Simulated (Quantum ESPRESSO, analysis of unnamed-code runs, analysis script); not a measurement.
Computed results, one entry a study.

### How much does a low cutoff cost Cd_Al in Al2O3 (R-3c)? (Quantum ESPRESSO)

The cell holds 80 atoms: 31 Al, 1 Cd and 48 O. Cell: a = 10.292 Å, b = 10.292 Å, c = 10.292 Å, α = 55.4°, β = 55.4°, γ = 55.4°. It derives from Al2O3 (space group R-3c). Nearest the centre at fractional (0.426, 0.426, 0.426): Cd2 at 0.19 Å, O25 at 2.11 Å, O18 at 2.11 Å, O47 at 2.11 Å, O20 at 2.12 Å, O26 at 2.12 Å, O49 at 2.12 Å, Al1 at 2.63 Å.

* method: Quantum ESPRESSO plane-wave DFT, PBEsol, GBRV 1.5 PBEsol potentials; relaxation of all atoms of a defect supercell (and 2 further levels or steps)
* program: Quantum ESPRESSO 7.5 and analysis script
* settings of one run: k points one point (1/4, 1/4, 1/4), cutoff 544.228 eV, 201 bands, valence Cd: 12.0, O: 6.0, Al: 3.0 e, potential kinds Cd: us, O: us, Al: us, pp set GBRV 1.5 PBEsol, ecut scale 0.9, cell from relaxed with Quantum ESPRESSO at this level in an earlier run
* cost: 4 runs, 44 min in all on 4 MPI ranks of Arm Neoverse V1, shared host (the runs of this entry)
* notes: The program’s warnings: negative rho and the system is metallic, specify occupations. Keep in mind: one k-point off the zone centre stands for the whole zone; PBEsol makes the gap too small and tends to spread out bound carriers; spin–orbit coupling, which can matter with heavy atoms, is left out.
* difference in the gap: 0.047 eV
* largest difference in a level: 0.009 eV
* largest difference in a formation energy: 0.007 eV

The corrected levels differ by at most 0.009 eV, the gaps by 0.047 eV and the formation energies by 0.007 eV. The cutoff of 27 Ry gives (0/−1) at 1.05 eV above the valence top, in a gap of 5.94 eV (charges −1 to 0 were run).

[Hosts, paths, dates, database ids (printed as entryN), source tags and the programs' standing remarks are cut or masked in the printed files.]
